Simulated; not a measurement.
# From response functions to U, by hand: EuCd2P2

Given the printed responses of EuCd2P2, obtain U by hand and check it against the program.

Program: an electronic-structure code. Level of theory: PBE, U by linear response; plane waves, U on orthogonalised atomic orbitals unless named otherwise, collinear spin, no spin–orbit coupling. Results are calculated unless marked as measured.

### 1. The structure

The structure is trigonal, space group P-3m1 (No. 164). The conventional cell has a = 4.340 Å, b = 4.340 Å, c = 7.133 Å, α = 90.00°, β = 90.00°, γ = 120.00°. Nearest to Eu lie 6 P at 3.06 Å. Nearest to Cd lie 4 P at 2.64 to 2.79 Å. P has 4 Cd at 2.64 to 2.79 Å and 3 Eu at 3.06 Å nearest. Farther neighbours are not listed.

The cell comes from a database of computed structures, and need not be the one that the compound takes in experiment.

### 2. The response run

Contents of input.yaml:

```yaml
crystal:
  lattice:
    - [4.339728551, 0.0, 0.0]
    - [-2.169864275, 3.758315171, 0.0]
    - [0.0, 0.0, 7.13261692]
  atoms:
    - { symbol: Eu, position: [0.0, 0.0, 0.0], spin: 7.6 }
    - { symbol: Cd, position: [0.666666667, 0.333333333, 0.36159118] }
    - { symbol: Cd, position: [0.333333333, 0.666666667, 0.63840882] }
    - { symbol: P, position: [0.666666667, 0.333333333, 0.75297234] }
    - { symbol: P, position: [0.333333333, 0.666666667, 0.24702766] }
magnetization:
  spin_polarized: true
kpoints:
  mp_grid: { grid: [8, 8, 4] }
hamiltonian:
  xc: pbe
  hubbard:
    sites: [{ species: Eu, l: f, u_eff: linear-response }]
    projectors: ortho-atomic
    lr: { qmesh: [2, 2, 1] }
scf:
  occupations: { method: fermi_dirac, width: 0.1 }
output:
  eigenvalues: true
```

Command:

```bash
$ dft run input.yaml --threads 4 --pin off --max-ram 8192MiB --backend cpu --events-out ev --progress --plain --runs-dir out
```

Numbers of over 12 decimals in the logs are rounded to 6 here.

What it wrote:

```text
Engine: dft, aarch64-unknown-linux-gnu
Pseudopotentials: kind: paw
Pseudopotential: Eu, paw, valence charge 17, recommended cutoff 420 eV (normal), Eu.paw
Pseudopotential: Cd, paw, valence charge 20, recommended cutoff 420 eV (normal), Cd.paw
Pseudopotential: P, paw, valence charge 5, recommended cutoff 420 eV (normal), P.paw
Functional definition: PBE
  parameter kappa = 0.804
[...]
k-point 1 ↑: bands = [... 30 lower, 8.5865, 8.6584, 9.3527, 9.3527, 9.7506, 10.5654, 10.5654, 11.5066, ... 7 higher]
  k-point 2 ↑: bands = [... 30 lower, 8.6585, 8.6761, 8.8111, 9.5544, 9.5544, 10.2683, 10.2683, 11.4342, ... 7 higher]
  k-point 34 ↓: bands = [... 30 lower, 12.8295, 13.2554, 14.2767, 14.4863, 15.1548, 15.2904, 16.4172, 16.8415, ... 7 higher]
Occupation matrices written to <dir>
[key lines of the parts left out:]
SCF converged after 13 iterations
Magnetization: 6.9996 μB (36.9998 up, 30.0002 down)
Free energy (F): -26789.563288 eV
Fermi energy:    11.098512 eV
```

Run time: 1.7 min. Hardware: 4 threads of Arm Neoverse V1, shared host; peak memory 1.6 GiB.

The cell holds one Eu shell, so at each wavevector the bare response χ₀ and the screened one χ are single numbers (electrons per eV of shift):

| q (fractions) | weight | χ₀ | χ |
| --- | --- | --- | --- |
| 0 0 0 | 0.25 | -0.352 | -0.1036 |
| 0 -0.5 0 | 0.75 | -0.7279 | -0.1118 |

### 3. U from the wavevectors

In the supercell that the mesh stands for, the matrices χ₀ and χ are diagonal in q. The on-site element of χ₀⁻¹ − χ⁻¹ is then the weighted mean of 1/χ₀(q) − 1/χ(q):

| q | 1/χ₀ | 1/χ | difference (eV) | × weight |
| --- | --- | --- | --- | --- |
| 0 0 0 | -2.841 | -9.653 | 6.812 | 1.703 |
| 0 -0.5 0 | -1.374 | -8.945 | 7.571 | 5.678 |

The sum is U = 7.38 eV.

### 4. What came out

| Item | Value |
| --- | --- |
| U by hand | 7.38 eV |
| the program's plain matrix element | 7.38 eV |
| the U that it reports | 7.47 eV |

What this shows: The hand sum gives 7.38 eV against the program's plain element of 7.38 eV; it reports 7.47 eV, after a correction for the finite mesh. The point q = 0 alone, where all images are shifted together, would give 6.81 eV. Inverting the averaged responses instead, 1/⟨χ₀⟩ − 1/⟨χ⟩ = 7.53 eV, leaves out how a shift on one site moves its neighbours. U belongs to the state on which the response was measured and to the projectors (ortho-atomic); the state printed in the log is the closing SCF at the computed U.

[Logs and program files are shortened in this print: banners, set-up blocks, solver, clock and traceback lines can be left out without a mark of their own.]

[Logs are printed without paths, hosts, clocks, repeated set-up lines and the standing remarks that a program may print on its own settings, such as how far it seeks lower states.]

[Hosts, paths, dates, database ids (printed as entryN), source tags and the programs' standing remarks are cut or masked in the printed files.]

[Where a cell is said to come from a database of computed structures, the database is the Materials Project.]
